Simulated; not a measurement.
# V_Cl (+1) in a 54-atom cell of NaCl (Fm-3m)

Aim: the structure, spin and electronic states of V_Cl in NaCl (Fm-3m) with charge +1. The model is a cell of 54 host atoms with 1 Cl taken out.

Main program and level: unnamed code; plane-wave PAW DFT, PBEsol; relaxation and single points of a defect supercell at fixed charge in a uniform background.

## (1) The structure

The cell holds 53 atoms: 27 Na and 26 Cl. Its edges and angles: a = 11.883 Å, b = 11.883 Å, c = 11.883 Å, α = 60.0°, β = 60.0°, γ = 60.0°. It derives from NaCl (space group Fm-3m). Nearest the centre at fractional (0.500, 0.500, 0.500): Na46 at 2.80 Å, Na50 at 2.80 Å, Na34 at 2.80 Å, Na28 at 2.80 Å, Na44 at 2.80 Å, Na32 at 2.80 Å, Cl10 at 3.96 Å, Cl22 at 3.96 Å. The cell carries charge +1.

Screening for the image-charge correction: ε∞ = 2.56, ε0 = 6.02, from a response run on this crystal (DFPT, PBEsol) at that run's own cell.

The cell's shortest repeat is 11.9 Å.

## (2) Relaxation, PBEsol

Random displacements of about 0.05 Å break the site symmetry at the start, so that the relaxation can reach a distorted minimum if there is one. Forces are taken at one point at (¼, ¼, ¼). The cell holds 1 electron fewer than the neutral one, with a uniform background that keeps it neutral on the whole.

qp1.relax/input.yaml reads:

```yaml
crystal:
  lattice:
    - [0.0, 8.4028819, 8.4028819]
    - [8.4028819, 0.0, 8.4028819]
    - [8.4028819, 8.4028819, 0.0]
  atoms:
    - { symbol: Na, position: [0.0, 0.0, 0.0] }
    - { symbol: Cl, position: [0.16666667, 0.16666667, 0.16666667] }
    - { symbol: Na, position: [0.0, 0.0, 0.33333333] }
    - { symbol: Cl, position: [0.16666667, 0.16666667, 0.5] }
    - { symbol: Na, position: [0.0, 0.0, 0.66666667] }
    - { symbol: Cl, position: [0.16666667, 0.16666667, 0.83333333] }
    - { symbol: Na, position: [0.0, 0.33333333, 0.0] }
    - { symbol: Cl, position: [0.16666667, 0.5, 0.16666667] }
    - { symbol: Na, position: [0.0, 0.33333333, 0.33333333] }
    - { symbol: Cl, position: [0.16666667, 0.5, 0.5] }
    - { symbol: Na, position: [0.0, 0.33333333, 0.66666667] }
    - { symbol: Cl, position: [0.16666667, 0.5, 0.83333333] }
    - { symbol: Na, position: [0.0, 0.66666667, 0.0] }
    - { symbol: Cl, position: [0.16666667, 0.83333333, 0.16666667] }
    - { symbol: Na, position: [0.0, 0.66666667, 0.33333333] }
    - { symbol: Cl, position: [0.16666667, 0.83333333, 0.5] }
    - { symbol: Na, position: [0.0, 0.66666667, 0.66666667] }
    - { symbol: Cl, position: [0.16666667, 0.83333333, 0.83333333] }
    - { symbol: Na, position: [0.33333333, 0.0, 0.0] }
    - { symbol: Cl, position: [0.5, 0.16666667, 0.16666667] }
    - { symbol: Na, position: [0.33333333, 0.0, 0.33333333] }
    - { symbol: Cl, position: [0.5, 0.16666667, 0.5] }
    - { symbol: Na, position: [0.33333333, 0.0, 0.66666667] }
    - { symbol: Cl, position: [0.5, 0.16666667, 0.83333333] }
    - { symbol: Na, position: [0.33333333, 0.33333333, 0.0] }
    - { symbol: Cl, position: [0.5, 0.5, 0.16666667] }
    - { symbol: Na, position: [0.33333333, 0.33333333, 0.33333333] }
    - { symbol: Na, position: [0.33333333, 0.33333333, 0.66666667] }
    - { symbol: Cl, position: [0.5, 0.5, 0.83333333] }
    - { symbol: Na, position: [0.33333333, 0.66666667, 0.0] }
    - { symbol: Cl, position: [0.5, 0.83333333, 0.16666667] }
    - { symbol: Na, position: [0.33333333, 0.66666667, 0.33333333] }
    - { symbol: Cl, position: [0.5, 0.83333333, 0.5] }
    - { symbol: Na, position: [0.33333333, 0.66666667, 0.66666667] }
    - { symbol: Cl, position: [0.5, 0.83333333, 0.83333333] }
    - { symbol: Na, position: [0.66666667, 0.0, 0.0] }
    - { symbol: Cl, position: [0.83333333, 0.16666667, 0.16666667] }
    - { symbol: Na, position: [0.66666667, 0.0, 0.33333333] }
    - { symbol: Cl, position: [0.83333333, 0.16666667, 0.5] }
    - { symbol: Na, position: [0.66666667, 0.0, 0.66666667] }
    - { symbol: Cl, position: [0.83333333, 0.16666667, 0.83333333] }
    - { symbol: Na, position: [0.66666667, 0.33333333, 0.0] }
    - { symbol: Cl, position: [0.83333333, 0.5, 0.16666667] }
    - { symbol: Na, position: [0.66666667, 0.33333333, 0.33333333] }
    - { symbol: Cl, position: [0.83333333, 0.5, 0.5] }
    - { symbol: Na, position: [0.66666667, 0.33333333, 0.66666667] }
    - { symbol: Cl, position: [0.83333333, 0.5, 0.83333333] }
    - { symbol: Na, position: [0.66666667, 0.66666667, 0.0] }
    - { symbol: Cl, position: [0.83333333, 0.83333333, 0.16666667] }
    - { symbol: Na, position: [0.66666667, 0.66666667, 0.33333333] }
    - { symbol: Cl, position: [0.83333333, 0.83333333, 0.5] }
    - { symbol: Na, position: [0.66666667, 0.66666667, 0.66666667] }
    - { symbol: Cl, position: [0.83333333, 0.83333333, 0.83333333] }
  host:
    repeats: [3, 3, 3]
    atoms:
      - { symbol: Na, position: [0.0, 0.0, 0.0] }
      - { symbol: Cl, position: [0.5, 0.5, 0.5] }
total_charge: 1
basis:
  ecutwfc: 420
  xc_grid: 2
hamiltonian:
  xc: pbesol
  pseudopotentials: { kind: paw, paw: { folder: soft_1 }, xc_functional: pbe }
kpoints:
  mp_grid: { grid: [1, 1, 1], shift: [0.25, 0.25, 0.25] }
scf:
  occupations: { method: fixed }
  max_iter: 60
output:
  forces: true
  charged_corrections:
    epsilon: 2.56
    static_epsilon: 6.02
    defect_position: [0.5, 0.5, 0.5]
relax:
  f_tol: 0.02
  max_steps: 80
  random_displacement: { amplitude: 0.05, seed: 9849 }
checkpoint:
  write: "../qp1.relax.run"
  compress: false
  write_wavefunctions: true
  write_every: 100000
```

Run with:

```
dft run input.yaml --threads 4 --pin off --max-ram 7536MiB --backend cpu --events-out ev --progress --plain --runs-dir out
```

Numbers of over 12 decimals in the logs are rounded to 6 here.

The log of the run:

```text
[... repeated set-up lines and file paths are left out, and long positions are rounded to six places ...]
Engine: dft, x86_64-unknown-linux-gnu
Pseudopotentials: kind: paw
Pseudopotential: Na, paw, valence charge 9, recommended cutoff 420 eV (normal), soft_1/Na.paw
Pseudopotential: Cl, paw, valence charge 7, recommended cutoff 420 eV (normal), soft_1/Cl.paw
Functional definition: PBEsol
  exchange = pbesol_x
  correlation = pbesol_c
Crystal: 53 atoms, lattice volume = 1186.628 Å³
Basis set: ecut = 420 eV, 23289 PW (Γ), exchange–correlation on 160×160×160 points (8 copies of the dense FFT grid, shifted against one another)
Bands: 265, of which v1, the nominal top of the filled ones, is band 212 counted from 1 (211 counted from 0)
Symmetry: 1 space group operations
k-points: 1
Non-local potential: Na, projectors of the file, l = 0: 3, l = 1: 2, l = 2: 1
Non-local potential: Cl, projectors of the file, l = 0: 2, l = 1: 2, l = 2: 1
PAW form: soft (Blöchl's): semilocal exchange-correlation on the pseudo side does not see the compensation charge
PAW frozen core: Na, regenerated for the run's functional, and the local potential with it (the file was generated under x = pbe(κ = 0.804, μ = 0.219515), c = pbe(β = 0.066725))
PAW frozen core: Cl, regenerated for the run's functional, and the local potential with it (the file was generated under x = pbe(κ = 0.804, μ = 0.219515), c = pbe(β = 0.066725))
PAW one-centre angular grid: Na, 110 points (default); XC on 64 Gauss nodes
PAW one-centre angular grid: Cl, 110 points (default); XC on 64 Gauss nodes
Initial density: superposition of atomic densities (chi_scale 0.1, normalization cell, long waves kept (reshape's long-wave potential 0.26 eV rms))
Initial wavefunctions: pseudopotential atomic-orbital guess
Functional: x = pbesol(κ = 0.804, μ = 0.123457), c = pbesol(β = 0.046)
SCF iter   1: F=—  HF=-67555.735437 eV  |F-HF|=—  |Δ(HF+E_count)|=         —  Δρ=7.71e-2  dr2=5.80e1  ethr=3.10e-3  ⟨swp⟩=5.0  Hψ=725  notcnv=0  defer=51
preconditioner: auto → Resta (q_TF=auto, 2.298 Å⁻¹)  ε∞=2.9  [insulator: Δε(μ)=2.427 eV  Ē_g=11.247 eV  n_scr=258 (ndim 8)  ℏωp=15.5 eV  f_vac=0.003  ε∞_Penn≈2.9]
SCF iter   2: F=—  HF=-67530.685259 eV  |F-HF|=—  |Δ(HF+E_count)|=    2.51e1  Δρ=2.45e-2  dr2=8.78e0  ethr=3.10e-3  ⟨swp⟩=3.0  Hψ=502  notcnv=0  defer=51
SCF iter   3: F=—  HF=-67527.139971 eV  |F-HF|=—  |Δ(HF+E_count)|=    3.55e0  Δρ=7.59e-3  dr2=9.82e-1  ethr=2.07e-3  ⟨swp⟩=2.0  Hψ=405  notcnv=0  defer=51
SCF iter   4: F=—  HF=-67526.887823 eV  |F-HF|=—  |Δ(HF+E_count)|=   2.52e-1  Δρ=1.10e-3  dr2=2.64e-2  ethr=2.32e-4  ⟨swp⟩=2.0  Hψ=297  notcnv=0  defer=51
SCF iter   5: F=—  HF=-67526.909099 eV  |F-HF|=—  |Δ(HF+E_count)|=   2.13e-2  Δρ=6.44e-4  dr2=4.07e-3  ethr=6.23e-6  ⟨swp⟩=4.0  Hψ=434  notcnv=0  defer=51
SCF iter   6: F=—  HF=-67526.911957 eV  |F-HF|=—  |Δ(HF+E_count)|=   2.86e-3  Δρ=1.14e-4  dr2=4.62e-4  ethr=9.59e-7  ⟨swp⟩=4.0  Hψ=472  notcnv=0  defer=51
SCF iter   7: F=—  HF=-67526.913242 eV  |F-HF|=—  |Δ(HF+E_count)|=   1.29e-3  Δρ=5.07e-5  dr2=5.00e-5  ethr=1.09e-7  ⟨swp⟩=4.0  Hψ=485  notcnv=0  defer=51
SCF iter   8: F=—  HF=-67526.913393 eV  |F-HF|=—  |Δ(HF+E_count)|=   1.50e-4  Δρ=1.60e-5  dr2=6.12e-6  ethr=2.36e-9  ⟨swp⟩=6.0  Hψ=949  notcnv=0
SCF iter   9: F=-67526.913412 eV  HF=-67526.913411 eV  |F-HF|=1.30e-6  |Δ(HF+E_count)|=   1.82e-5  Δρ=5.73e-6  dr2=3.05e-7  ethr=1.44e-9  ⟨swp⟩=3.0  Hψ=958  notcnv=0
SCF 1 converged in 9 iterations: F = -67526.913412 eV  dr2 = 3.05e-7
  greatest PAW one-centre occupation: 0.999 electrons in one spin orbital (limit 2), on the Na atom at site 49 (counted from 0), in its partial waves of l = 0
relax step   1: F+E_penalty+E_count = -67526.91341203 eV  Δ(F+E_penalty+E_count) = +0.000e0 eV  max|allowed force component| = 7.215e-1 eV/Å  Δτ_max = 0.0000 Å  (9 SCF iters, dr2 threshold 1.00e-5 eV, accepted)
[... the SCF cycles and remarks between the steps are left out from here to the last step ...]
relax step   2: F+E_penalty+E_count = -67527.62729318 eV  Δ(F+E_penalty+E_count) = -7.139e-1 eV  max|allowed force component| = 1.783e-1 eV/Å  Δτ_max = 0.1949 Å  (5 SCF iters, dr2 threshold 3.25e-5 eV, accepted)
relax step   3: F+E_penalty+E_count = -67527.71128495 eV  Δ(F+E_penalty+E_count) = -8.399e-2 eV  max|allowed force component| = 6.791e-3 eV/Å  Δτ_max = 0.0865 Å  (6 SCF iters, dr2 threshold 1.99e-6 eV, accepted)
iter 1 solved again at ethr=7.91e-11 eV; its pass at ethr=3.10e-3 eV (dr2=3.36e-7 eV) is discarded
SCF iter   1: F=—  HF=-67527.711058 eV  |F-HF|=—  |Δ(HF+E_count)|=         —  Δρ=3.94e-6  dr2=3.36e-7  ethr=7.91e-11  ⟨swp⟩=1.0  Hψ=695  notcnv=0  defer=51
SCF iter   2: F=—  HF=-67527.711285 eV  |F-HF|=—  |Δ(HF+E_count)|=   2.27e-4  Δρ=2.02e-6  dr2=1.42e-7  ethr=7.91e-11  ⟨swp⟩=2.0  Hψ=429  notcnv=0  defer=51
SCF iter   3: F=-67527.711285 eV  HF=-67527.711285 eV  |F-HF|=7.80e-8  |Δ(HF+E_count)|=   4.32e-7  Δρ=1.07e-6  dr2=3.34e-8  ethr=2.36e-11  ⟨swp⟩=5.0  Hψ=786  notcnv=0
SCF 4 converged in 3 iterations: F = -67527.711285 eV  dr2 = 3.34e-8
relax step   4: F+E_penalty+E_count = -67527.71128509 eV  Δ(F+E_penalty+E_count) = -1.439e-7 eV  max|allowed force component| = 6.565e-3 eV/Å  Δτ_max = 0.0000 Å  (3 SCF iters, accepted)
NSCF: frozen V_eff on 1 k-points
the search or the solves at the SCF's close seem to have found levels that the self-consistency loop had missed (the run counts 2). By its estimate they hold under 1e-12 electrons; where the run keeps them, the occupations were computed again with them
SCF converged after 3 iterations
Free energy (F): -67527.711285 eV
Harris-Foulkes:  -67527.711285 eV  (|F-HF|=7.80e-8)
Internal energy: -67527.711285 eV  (E = F + TS)
E sigma→0 (E₀):  -67527.711285 eV
Fermi energy:    1.004727 eV
--- Per-component energies (eV) ---
  E_band       = -6301.693972
  E_kinetic    = 7042.828059
  E_local      = -45699.419421  (includes V_loc(G=0)·N_el)
  E_nonlocal   = 8347.642174
  E_hartree    = 15515.575026
  E_xc         = -3761.001640
  E_vxc        = -4304.126521  (∫ρ·V_xc dr)
  E_paw        = -24337.770166  (= ΣΔE_a)
  E_vpaw       = -2719.778751  (= ΣTr[D̂ρ^β])
  E_aug_tail   = 0.003425  (compensation charges beyond the density's cutoff)
  E_ewald      = -24639.084711
  E_core_change = 3.515970  (= ΣΔE_core)
  E_smearing   = -0.000000  (= −TS)
  E_closure    = 0.000000  (closes the sum)
  E_deformation_potential = 10.025629  (in the stress; not in F)
  Σ components = -67527.711285   (vs F -67527.711285, Δ=0.00e0)
--- Forces (eV/Å), atoms counted from 1 ---
  atom   1  Na    -0.00233075     0.00154816     0.00170164
  atom   2  Cl     0.00167138     0.00062391     0.00158113
  [... 9 atoms left out ...]
  atom  12  Cl    -0.00060630     0.00000494     0.00098494
  [... 3 atoms left out ...]
  atom  16  Cl     0.00098250     0.00118688    -0.00186563
  [... 11 atoms left out ...]
  atom  28  Na    -0.00174774    -0.00256192     0.00462645
  atom  29  Cl    -0.00179543    -0.00230874     0.00047802
  [... 1 atom left out ...]
  atom  31  Cl     0.00044028    -0.00335174    -0.00163944
  atom  32  Na     0.00084408     0.00652057    -0.00092604
  [... 1 atom left out ...]
  atom  34  Na    -0.00543822     0.00122052    -0.00121759
  [... 9 atoms left out ...]
  atom  44  Na     0.00390095     0.00311906    -0.00081327
  [... 1 atom left out ...]
  atom  46  Na     0.00154508    -0.00654492    -0.00018719
  [... 3 atoms left out ...]
  atom  50  Na     0.00217778     0.00254835    -0.00656513
  [... 3 atoms left out ...]
  max |Σ_I F_I| component: 8.80e-6 eV/Å
--- Charged-cell corrections in eV (Makov–Payne, q = +1.000 e, ε = 6.020) ---
  F (periodic)     = -67527.711285  (uncorrected; the corrections below are reported, never added to it)
  E_corr1          = +0.326282  (monopole, q²α_M/2εL)
  F Makov-Payne    = -67527.385003  (F + E_corr1; no measured alignment; for a localised charge, not one spread in a band: unchecked)
  no potential alignment in this run, which stands beside a crystal: run the host's input off dft write-host-input, and read the two finished runs by dft place-levels (neither reads a slab, a wire or a sheet, whose cell leaves a vacuum)
--- Band table (eV) ---
  k-point 0: bands = ["-47.7177", "-47.7176", "-47.7170", "-47.7169", [... 257 left out ...] "10.8304", "10.8314", "10.8781", "10.8917"]
--- Relaxed structure (4 steps of the walk, 4 accepted, 0 SCFs on fresh bases) ---
  F+E_penalty+E_count = -67527.71128509 eV   max|allowed force component| = 6.565e-3 eV/Å
  atoms:
    - { symbol: Na, position: [1.3030702442475323e-5, 0.000201, -0.000265] }
    - { symbol: Cl, position: [0.166753, 0.166281, 0.166073] }
    [... 9 atoms left out ...]
    - { symbol: Cl, position: [0.172913, 0.500012, 0.827223] }
    [... 3 atoms left out ...]
    - { symbol: Cl, position: [0.173049, 0.827438, 0.499554] }
    [... 11 atoms left out ...]
    - { symbol: Na, position: [0.319592, 0.319459, 0.680651] }
    - { symbol: Cl, position: [0.500257, 0.499947, 0.826991] }
    [... 1 atom left out ...]
    - { symbol: Cl, position: [0.500503, 0.827211, 0.172248] }
    - { symbol: Na, position: [0.319690, 0.680803, 0.318812] }
    [... 1 atom left out ...]
    - { symbol: Na, position: [0.319671, 0.680787, 0.680250] }
    [... 9 atoms left out ...]
    - { symbol: Na, position: [0.680664, 0.319658, 0.318955] }
    [... 1 atom left out ...]
    - { symbol: Na, position: [0.681005, 0.319350, 0.680247] }
    [... 3 atoms left out ...]
    - { symbol: Na, position: [0.681066, 0.680645, 0.318788] }
    [... 3 atoms left out ...]
```

Elapsed: 56 s, on 4 threads of Intel Xeon Platinum 8259CL at 2.50GHz (Skylake/Cascade Lake), shared host; peak memory 2 GiB; 3.4 min of CPU time.

Step by step:

| step | energy less that of the first step (eV) | largest force component (eV/Å) |
| --- | --- | --- |
| 1 | 0.0000 | 0.7215 |
| 2 | -0.7139 | 0.1783 |
| 3 | -0.7979 | 0.0068 |
| 4 | -0.7979 | 0.0066 |

The atoms that moved most (Å, from the sites as typed, ahead of the random displacement, the mean shift of all atoms taken out):

| atom | dx | dy | dz | length |
| --- | --- | --- | --- | --- |
| Na32 | -0.001 | -0.236 | 0.001 | 0.236 |
| Na50 | -0.002 | -0.001 | 0.236 | 0.236 |
| Na34 | 0.235 | 0.000 | 0.001 | 0.235 |
| Na46 | -0.001 | 0.235 | 0.000 | 0.235 |
| Na28 | 0.003 | 0.003 | -0.235 | 0.235 |
| Na44 | -0.233 | -0.003 | 0.000 | 0.233 |
| Cl22 | 0.055 | 0.002 | 0.051 | 0.075 |
| Cl10 | 0.002 | 0.052 | 0.054 | 0.075 |

The largest force component ends at 0.0066 eV/Å, within the tolerance of 0.02 eV/Å. The energy fell by 0.80 eV, counted from the randomly displaced start.

The atoms nearest to the centre after the run:

| atom | distance (Å) |
| --- | --- |
| Na28 | 3.033 |
| Na34 | 3.034 |
| Na46 | 3.036 |
| Na44 | 3.037 |
| Na32 | 3.038 |
| Na50 | 3.039 |
| Cl10 | 3.885 |
| Cl22 | 3.886 |
| Cl29 | 3.887 |
| Cl12 | 3.888 |
| Cl16 | 3.888 |
| Cl33 | 3.888 |
| Cl39 | 3.890 |
| Cl24 | 3.890 |
| Cl45 | 3.891 |
| Cl31 | 3.892 |

(Part 1 of 2 ends here.)

[Logs are printed without paths, hosts, clocks, repeated set-up lines and the standing remarks that a program may print on its own settings, such as how far it seeks lower states.]

[Hosts, paths, dates, database ids (printed as entryN), source tags and the programs' standing remarks are cut or masked in the printed files.]

[A defect's name tells the site on which it was built; relaxed atoms can leave that site.]

[For some hosts the program warned that the k-mesh of the response run may be too coarse for force constants and the static dielectric constant; such warnings are not shown here.]
